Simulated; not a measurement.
# In2Pt (Damiaoite, Fm-3m): Grüneisen parameters, part 2 of 2

Does In2Pt (Damiaoite, Fm-3m) expand much on heating, by its phonons?

DFT PBEsol, scalar-relativistic, plane waves, PAW; PAW set soft_1.

So far, highest frequency on the path or at a solved wavevector (cm⁻¹): step 2 (the dispersion) 169.

## Step 4: Phonons at the other volume, volume ratio 0.97

The phonons are repeated at this volume on the same k and q meshes.

The input, input.yaml:

```yaml
crystal:
  lattice:
    - [0.0, 3.1535584088, 3.1535584088]
    - [3.1535584088, 0.0, 3.1535584088]
    - [3.1535584088, 3.1535584088, 0.0]
  atoms:
    - { symbol: In, position: [0.25, 0.25, 0.25] }
    - { symbol: In, position: [0.75, 0.75, 0.75] }
    - { symbol: Pt, position: [0.0, 0.0, 0.0] }
kpoints:
  mp_grid: { grid: [12, 12, 12] }
hamiltonian:
  xc: pbesol
  pseudopotentials: { kind: paw, paw: { folder: soft_1 }, xc_functional: pbe }
scf:
  occupations: { method: methfessel_paxton, width: 0.2 }
output:
  eigenvalues: true
phonons:
  method: dfpt
  qmesh: [4, 4, 4]
  temperatures: { t_max: 1000, t_step: 50 }
  qpath:
    path:
      - [[0.0, 0.0, 0.0], [0.5, 0.0, 0.5], [0.625, 0.25, 0.625]]
      - [[0.375, 0.375, 0.75], [0.0, 0.0, 0.0], [0.5, 0.5, 0.5], [0.5, 0.25, 0.75], [0.5, 0.0, 0.5]]
    npoints: 10
```

The run is started by

```console
$ dft run input.yaml --threads 4 --pin off --max-ram 10240MiB --backend cpu --events-out ev --progress --plain --runs-dir out
```

Numbers of over 12 decimals in the logs are rounded to 6 here.

What it wrote:

```text
[...]
Crystal: 3 atoms, lattice volume = 62.724 Å³
Basis set: ecut = 420 eV, 1243 PW (Γ), exchange–correlation on 60×60×60 points (8 copies of the dense FFT grid, shifted against one another)
Bands: 27, of which v1, the nominal top of the filled ones, is band 22 counted from 1 (21 counted from 0)
Symmetry: 48 space group operations
k-points: 72 of 1728
[...]
SCF iter   1: F=—  HF=-23439.392833 eV  |F-HF|=—  |Δ(HF+E_count)|=         —  Δρ=9.75e-2  dr2=8.22e0  ethr=3.10e-3  ⟨swp⟩=5.4  Hψ=7634  notcnv=0
[...]
SCF iter  11: F=-23437.752949 eV  HF=-23437.752949 eV  |F-HF|=1.09e-11  |Δ(HF+E_count)|=  1.09e-11  S|Δr|=    0.00e0  Δρ=5.09e-8  dr2=1.36e-12  ethr=1.00e-12  ⟨swp⟩=7.9  Hψ=8791  notcnv=0
SCF 1 converged in 11 iterations: F = -23437.752949 eV  dr2 = 1.36e-12
[...]
SCF iter   3: F=-23437.752949 eV  HF=-23437.752949 eV  |F-HF|=3.64e-12  |Δ(HF+E_count)|=  1.09e-11  S|Δr|=    0.00e0  Δρ=1.51e-7  dr2=5.45e-12  ethr=1.00e-12  ⟨swp⟩=1.8  Hψ=4728  notcnv=0
SCF 2 converged in 3 iterations: F = -23437.752949 eV  dr2 = 5.45e-12
[...]
NSCF: frozen V_eff on 72 k-points
WARN: eigensolver did not converge (k=1): 1 band(s) unlocked after 20 sweeps at ethr=1.05e-12 eV (storage-precision floor; scheduled 1.00e-12 eV) (lowest unlocked band 26, counted from 0; max residual 4.07e-6 eV among the unlocked bands, 4.07e-6 eV over every band; other slots of this pass that fall short are told together in one closing line; warning suppressed until the next SCF loop or pass starts)
WARN: eigensolver did not converge in 2 slots of this pass, the one above among them; of largest residual over every band (k=8): 1 band(s) unlocked (lowest unlocked band 26, counted from 0; max residual 2.40e-4 eV among the unlocked bands, 2.40e-4 eV over every band); of lowest unlocked band (k=1): band 26
[...]
SCF converged after 11 iterations
[...]
Free energy (F): -23437.752949 eV
[...]
Internal energy: -23437.752248 eV  (E = F + TS)
E sigma→0 (E₀):  -23437.752774 eV
Entropy (-TS):   -0.000702 eV (-0.234 meV/atom)
Fermi energy:    14.046640 eV
[...]
--- Band table (eV; the first three rows and the last of 72) ---
  k-point 0: bands = [... 18 lower, 11.0730, 11.0730, 15.2006, 18.5664, 18.5664, 18.5664, 18.8592, 18.8592, ... 1 higher]
  k-point 1: bands = [... 18 lower, 11.0536, 11.0536, 15.2176, 17.1382, 17.9628, 17.9628, 19.3249, 19.3249, ... 1 higher]
  k-point 2: bands = [... 18 lower, 11.0083, 11.0083, 14.6221, 16.3653, 17.2480, 17.2480, 19.1537, 19.4126, ... 1 higher]
  k-point 71: bands = [... 18 lower, 10.8663, 11.1512, 11.4214, 11.4214, 12.9240, 18.9233, 18.9233, 20.3945, ... 1 higher]
[...]
ASR residual: 2.545e-5 → 0.000e0 eV/Å²; symmetrization residual: 3.559e-5 eV/Å²
  ASR residual per site (eV/Å²): 2.55e-5 2.55e-5 1.20e-5
  Γ frequencies (cm⁻¹): 0.00 0.00 0.00 145.84 145.84 145.84 150.75 150.75 150.75
--- Phonons (arbitrary-q DFPT): 8 irreducible q on the 4×4×4 mesh ---
[...]
interpolated dispersion: 62 rows × 9 modes
[...]
```

It took 12 min on 4 threads of Arm Neoverse V1, shared host; peak memory 5.6 GiB.

Numbers from this step:

| Item | Value |
| --- | --- |
| sum-rule residual before enforcement | 2.55e-5 eV/Å² |
| highest frequency on the path or at a solved wavevector | 181.5 cm⁻¹ |
| mean frequency | 118.6 cm⁻¹ |
| Debye temperature (second moment) | 234 K |
| logarithmic mean frequency | 109.1 cm⁻¹ |
| highest optical mode at the zone centre (no LO-TO term) | 150.8 cm⁻¹ |
| lowest optical zone-centre mode | 145.8 cm⁻¹ |
| lowest mode on the q mesh (acoustic modes at Γ apart) | 34.45 cm⁻¹ |
| zero-point energy per atom | 22.06 meV |
| heat capacity at 300 K | 24.20 J/(mol atoms K) |
| vibrational entropy at 300 K | 41.49 J/(mol atoms K) |

Frequencies (cm⁻¹) solved at each irreducible wavevector; negative means imaginary. Frequencies by wavevector, by row:

```tsv
q in reciprocal lattice units	star	mode 1	mode 2	mode 3	mode 4	mode 5	mode 6	mode 7	mode 8	mode 9
0 0 0	1	0	0	0	145.8	145.8	145.8	150.8	150.8	150.8
0 0 0.25	8	34.5	34.5	78.7	125.2	134.4	134.4	158.1	158.1	161
0 0 -0.5	4	50.5	50.5	105.4	129.6	129.6	136.7	150.7	161.3	161.3
0 0.25 0.25	6	44.9	44.9	88.5	119.2	123.2	123.2	155.3	169.7	169.7
0 0.25 -0.5	24	62.1	64.1	97.9	106.8	114.3	133.1	161.8	171	171.1
0 0.25 -0.25	12	50.2	61.9	97	107.6	126.2	141.8	155.4	163.2	171.6
0 -0.5 -0.5	3	76.5	76.5	96.5	100.3	100.3	122.4	167.8	178.1	178.1
0.25 -0.5 -0.25	6	64.5	87.1	87.1	97.7	99.5	153.6	153.6	169	181.5
```

The highest optical mode at the zone centre (no LO-TO term) is 150.8 cm⁻¹, +11.3 cm⁻¹ against the base run.

## Step 5: Relaxing at another volume, volume ratio 1.03

The volume is scaled by 1.03 and held; symmetry leaves nothing to relax, so this is a single point. The modes can then be followed against volume.

input.yaml, the sections that differ from step 4:

```yaml
crystal:
  lattice:
    - [0.0, 3.2172838286, 3.2172838286]
    - [3.2172838286, 0.0, 3.2172838286]
    - [3.2172838286, 3.2172838286, 0.0]
  atoms:
    - { symbol: In, position: [0.25, 0.25, 0.25] }
    - { symbol: In, position: [0.75, 0.75, 0.75] }
    - { symbol: Pt, position: [0.0, 0.0, 0.0] }
output:
  forces: true
  stress: true
  eigenvalues: true
# kpoints, hamiltonian, scf: as in step 4
# phonons: removed
```

What it wrote:

```text
[...]
Crystal: 3 atoms, lattice volume = 66.604 Å³
Basis set: ecut = 420 eV, 1291 PW (Γ), exchange–correlation on 64×64×64 points (8 copies of the dense FFT grid, shifted against one another)
Bands: 27, of which v1, the nominal top of the filled ones, is band 22 counted from 1 (21 counted from 0)
Symmetry: 48 space group operations
[...]
k-points: 72 of 1728
[...]
k-point 0: bands = [... 18 lower, 10.1657, 10.1657, 13.7334, 17.2305, 17.2305, 17.2305, 17.5568, 17.5568, ... 1 higher]
  k-point 1: bands = [... 18 lower, 10.1489, 10.1489, 13.7681, 15.8799, 16.6811, 16.6811, 17.9464, 17.9796, ... 1 higher]
  k-point 2: bands = [... 18 lower, 10.1098, 10.1098, 13.3486, 15.0112, 16.0095, 16.0095, 17.8155, 18.0896, ... 1 higher]
  k-point 71: bands = [... 18 lower, 9.9612, 10.2410, 10.4728, 10.4728, 11.9261, 17.5098, 17.5098, 19.0093, ... 1 higher]
[key lines of the parts left out:]
SCF converged after 9 iterations
Free energy (F): -23437.755463 eV
Fermi energy:    12.935253 eV
P = ⅓ Tr σ = -2.9462 GPa (-29.462 kbar)
```

Run time: 2 s. Hardware: 4 threads; peak memory 0.49 GiB; 7.1 s of CPU time.

This step gave:

```
pressure        : -2.946 GPa
volume per atom : 22.20 Å³
```

The run ends at a pressure of -2.95 GPa.

## Step 6: Phonons at the other volume, volume ratio 1.03

The phonons are repeated at this volume on the same k and q meshes.

input.yaml: that of step 5 with these lines changed.

```diff
@@ -17,4 +17,11 @@
 output:
-  forces: true
-  stress: true
   eigenvalues: true
+phonons:
+  method: dfpt
+  qmesh: [4, 4, 4]
+  temperatures: { t_max: 1000, t_step: 50 }
+  qpath:
+    path:
+      - [[0.0, 0.0, 0.0], [0.5, 0.0, 0.5], [0.625, 0.25, 0.625]]
+      - [[0.375, 0.375, 0.75], [0.0, 0.0, 0.0], [0.5, 0.5, 0.5], [0.5, 0.25, 0.75], [0.5, 0.0, 0.5]]
+    npoints: 10
```

What it wrote:

```text
[...]
Crystal: 3 atoms, lattice volume = 66.604 Å³
Basis set: ecut = 420 eV, 1291 PW (Γ), exchange–correlation on 64×64×64 points (8 copies of the dense FFT grid, shifted against one another)
Bands: 27, of which v1, the nominal top of the filled ones, is band 22 counted from 1 (21 counted from 0)
Symmetry: 48 space group operations
k-points: 72 of 1728
[...]
k-point 71: bands = [... 18 lower, 9.9612, 10.2409, 10.4728, 10.4728, 11.9261, 17.5098, 17.5098, 19.0093, ... 1 higher]
[...]
ASR residual: 6.214e-5 → 0.000e0 eV/Å²; symmetrization residual: 1.969e-5 eV/Å²
  ASR residual per site (eV/Å²): 2.27e-5 2.27e-5 6.21e-5
  Γ frequencies (cm⁻¹): 0.00 0.00 0.00 128.64 128.64 128.64 128.95 128.95 128.95
--- Phonons (arbitrary-q DFPT): 8 irreducible q on the 4×4×4 mesh ---
[...]
interpolated dispersion: 62 rows × 9 modes
[...]
[key lines of the parts left out:]
SCF converged after 11 iterations
Free energy (F): -23437.755463 eV
Fermi energy:    12.935253 eV
```

Wall time 13 min (4 threads); peak memory 5.8 GiB.

This step gave:

```
sum-rule residual before enforcement                    : 6.21e-5 eV/Å²
highest frequency on the path or at a solved wavevector : 156.7 cm⁻¹
mean frequency                                          : 104 cm⁻¹
Debye temperature (second moment)                       : 204 K
logarithmic mean frequency                              : 96.8 cm⁻¹
highest optical mode at the zone centre (no LO-TO term) : 128.9 cm⁻¹
lowest optical zone-centre mode                         : 128.6 cm⁻¹
lowest mode on the q mesh (acoustic modes at Γ apart)   : 33.44 cm⁻¹
zero-point energy per atom                              : 19.34 meV
heat capacity at 300 K                                  : 24.38 J/(mol atoms K)
vibrational entropy at 300 K                            : 44.37 J/(mol atoms K)
```

The highest optical mode at the zone centre (no LO-TO term) is 128.9 cm⁻¹, -10.5 cm⁻¹ against the base run.

## Step 7: Grüneisen parameters

The Grüneisen parameter of a mode is minus the logarithmic change of its frequency with volume, −d ln ω / d ln V; weighted by heat capacity it gives the expansion.

Numbers from this step:

| Item | Value |
| --- | --- |
| bulk modulus | 108.6 GPa |

The phonon branches at the labelled points (cm⁻¹):

```tsv
point	branch 1	branch 2	branch 3	branch 4	branch 5	branch 6	branch 7	branch 8	branch 9
Γ	0	0	0	137	137	137	139	139	139
halfway	44	44	83	111	115	115	145	158	158
X	75	75	89	92	92	114	159	165	165
halfway	73	74	89	91	94	117	158	164	165
U	68	77	84	91	101	126	154	160	164
jump to K	68	77	84	91	101	126	154	160	164
halfway	39	46	86	108	124	124	146	148	156
Γ	0	0	0	137	137	137	139	139	139
halfway	34	34	75	117	126	126	147	147	150
L	50	50	101	121	121	128	139	149	149
halfway	57	65	93	101	108	136	143	155	160
W	64	84	84	90	92	142	142	160	169
halfway	69	77	89	92	92	122	159	159	167
X	75	75	89	92	92	114	159	165	165
```

The same for volume x 0.97:

```tsv
point	branch 1	branch 2	branch 3	branch 4	branch 5	branch 6	branch 7	branch 8	branch 9
Γ	0	0	0	146	146	146	151	151	151
X	76	76	96	100	100	122	168	178	178
U	69	80	88	98	109	137	164	173	176
K	69	80	88	98	109	137	164	173	176
Γ	0	0	0	146	146	146	151	151	151
L	50	50	105	130	130	137	151	161	161
W	64	87	87	98	100	154	154	169	182
X	76	76	96	100	100	122	168	178	178
```

The same for volume x 1.03:

```tsv
point	branch 1	branch 2	branch 3	branch 4	branch 5	branch 6	branch 7	branch 8	branch 9
Γ	0	0	0	129	129	129	129	129	129
X	73	73	82	85	85	106	151	153	153
U	66	75	80	84	93	116	145	148	154
K	66	75	80	84	93	116	145	148	154
Γ	0	0	0	129	129	129	129	129	129
L	49	49	97	113	113	119	127	138	138
W	62	81	81	83	85	131	131	151	157
X	73	73	82	85	85	106	151	153	153
```

The first set of phonon branches as a text plot (rows in cm⁻¹):

```
    178 |
    170 |                                                ******
    163 |       ***************                       ***********
    155 |    *** ****  ***********                  *****   **
    147 |  **  **          *   ******    ***********       *
    140 |******             ***  *********     *************
    132 | **               * ***  ****  ***        ***      *
    125 |   *            **     *****    **********          *
    117 |    ***     ****    *** ***       ****  ****         ***
    110 |      ** ***      **   *                   ***
    102 |       ****     **  ***                ****  ***
     95 |       *********  *****              **    *************
     87 |           ******* *   *            *         **********
     79 |      *         ***                             * ****
     72 |    **     ******  *    *          *          **     ***
     64 |         **      ** **            *          * ******
     57 |   *    *          *  *  **                ****
     49 |       *            ** *         *    ******
     42 |      *               **   *        **
     34 |  * **                  *       *  *
     26 |   *                     **       *
     19 | **                        **  * *
     11 | *                          *   *
      4 |*                            ***
         Γ           X  U|K            Γ         L        W     X
```

Mode Grueneisen parameter -dln(w)/dln(V), modes matched by rank; at Γ the acoustic branches take the value of a neighbouring point of the path. The mode Grüneisen parameters at the labelled points ():

```tsv
point	branch 1	branch 2	branch 3	branch 4	branch 5	branch 6	branch 7	branch 8	branch 9
Γ	-0.57	-0.57	2.20	2.09	2.09	2.09	2.60	2.60	2.60
halfway	0.72	0.72	2.32	2.47	2.33	2.33	2.40	2.45	2.45
X	0.78	0.78	2.77	2.78	2.78	2.41	1.80	2.49	2.49
halfway	0.75	0.81	2.75	2.28	2.73	2.66	1.89	2.50	2.40
U	0.74	0.95	1.69	2.63	2.56	2.82	2.06	2.54	2.27
jump to K	0.74	0.95	1.69	2.63	2.56	2.82	2.06	2.54	2.27
halfway	0.65	0.51	1.91	2.40	2.21	2.15	2.64	2.62	2.39
Γ	0.94	-0.54	1.97	2.09	2.09	2.09	2.60	2.60	2.60
halfway	0.54	0.54	1.83	2.22	2.28	2.28	2.55	2.55	2.47
L	0.50	0.50	1.37	2.31	2.31	2.30	2.81	2.66	2.66
halfway	0.56	1.03	1.38	2.52	2.44	2.41	2.69	2.23	2.53
W	0.58	1.23	1.23	2.78	2.70	2.69	2.69	1.87	2.45
halfway	0.70	0.87	2.76	2.24	2.42	2.78	2.24	2.15	2.43
X	0.78	0.78	2.77	2.78	2.78	2.41	1.80	2.49	2.49
```

The mode Grüneisen parameters as a text plot (rows in , shown from -0.4 to 2.8 only):

```
   2.72 |        ********   ****                *****************
   2.59 |****   *   *    ***************    ***** ******** *** *
   2.45 | ***************  * *********  ******     **************
   2.32 | ********     ********* *****  **************      **
   2.18 |****   *       *  *********    *  ***        *
   2.05 |**      *       **      *  ****               **   *
   1.92 |         **   **       * ****** ***             ******
   1.78 |           ***  *     *        *   **                 **
   1.65 |                 *                   *
   1.51 |                    **                *
   1.38 |                  **                   ******** * *
   1.24 |                   *                           ***
   1.11 |                  *                           *   *
   0.97 |        ***      *  **      ***              *     **
   0.84 |       *   ******          *                *        ***
   0.71 |      *       *************               **        ***
   0.57 |                      **           *** * ***********
   0.44 |    **                         ****   * *
   0.30 |                        *
   0.17 |   *
   0.03 |                         **
  -0.10 |
  -0.24 |  *
  -0.37 |                           *
         Γ           X  U|K            Γ         L        W     X
```

(dS/dlnV)/C_V. Thermodynamic Grueneisen parameter against temperature:

```tsv
temperature (K)	thermodynamic Grueneisen parameter
50	1.70
100	1.91
150	1.95
200	1.97
250	1.97
300	1.98
350	1.98
400	1.98
450	1.98
500	1.98
550	1.98
600	1.98
650	1.98
700	1.98
750	1.98
800	1.98
850	1.98
900	1.98
950	1.99
1000	1.98
```

Gamma C_V/(B V) at the static volume. Volume expansion against temperature:

```tsv
temperature (K)	volume expansion (1e-6/K)
50	14.3
100	27.0
150	31.2
200	32.8
250	33.6
300	34.1
350	34.3
400	34.5
450	34.6
500	34.7
550	34.8
600	34.9
650	34.9
700	34.9
750	35.0
800	35.0
850	35.0
900	35
950	35.0
1000	35.0
```

## Step 8: Results

- bulk modulus: 109 GPa
- thermodynamic Grüneisen parameter at 300 K: 1.976
- volume expansion at 300 K, estimated: 34.06 × 10⁻⁶ K⁻¹

In words: By this estimate the volume grows by 34.1 × 10⁻⁶ per kelvin at 300 K. The highest optical mode at Γ goes from 151 to 129 cm⁻¹ as the cell grows, a Grüneisen parameter of 2.60. Mode parameters on the path run from -0.57 to 2.8, with a median of 2.3. Modes with negative values stiffen as the cell grows and pull against the expansion. Branches are matched by rank, so values near crossings are rough. The expansion is the Grüneisen estimate at the static volume, with the static bulk modulus. With no gap, or one that is small against the smearing, the frequencies hang on the k mesh and the smearing, most of all near Kohn anomalies. Spin-orbit coupling is left out, which can matter for the heavy elements here. The PAW files were made for PBE and serve the other functionals too.

[Logs are printed without paths, hosts, clocks, repeated set-up lines and the standing remarks that a program may print on its own settings, such as how far it seeks lower states.]

[Hosts, paths, dates, database ids (printed as entryN), source tags and the programs' standing remarks are cut or masked in the printed files.]
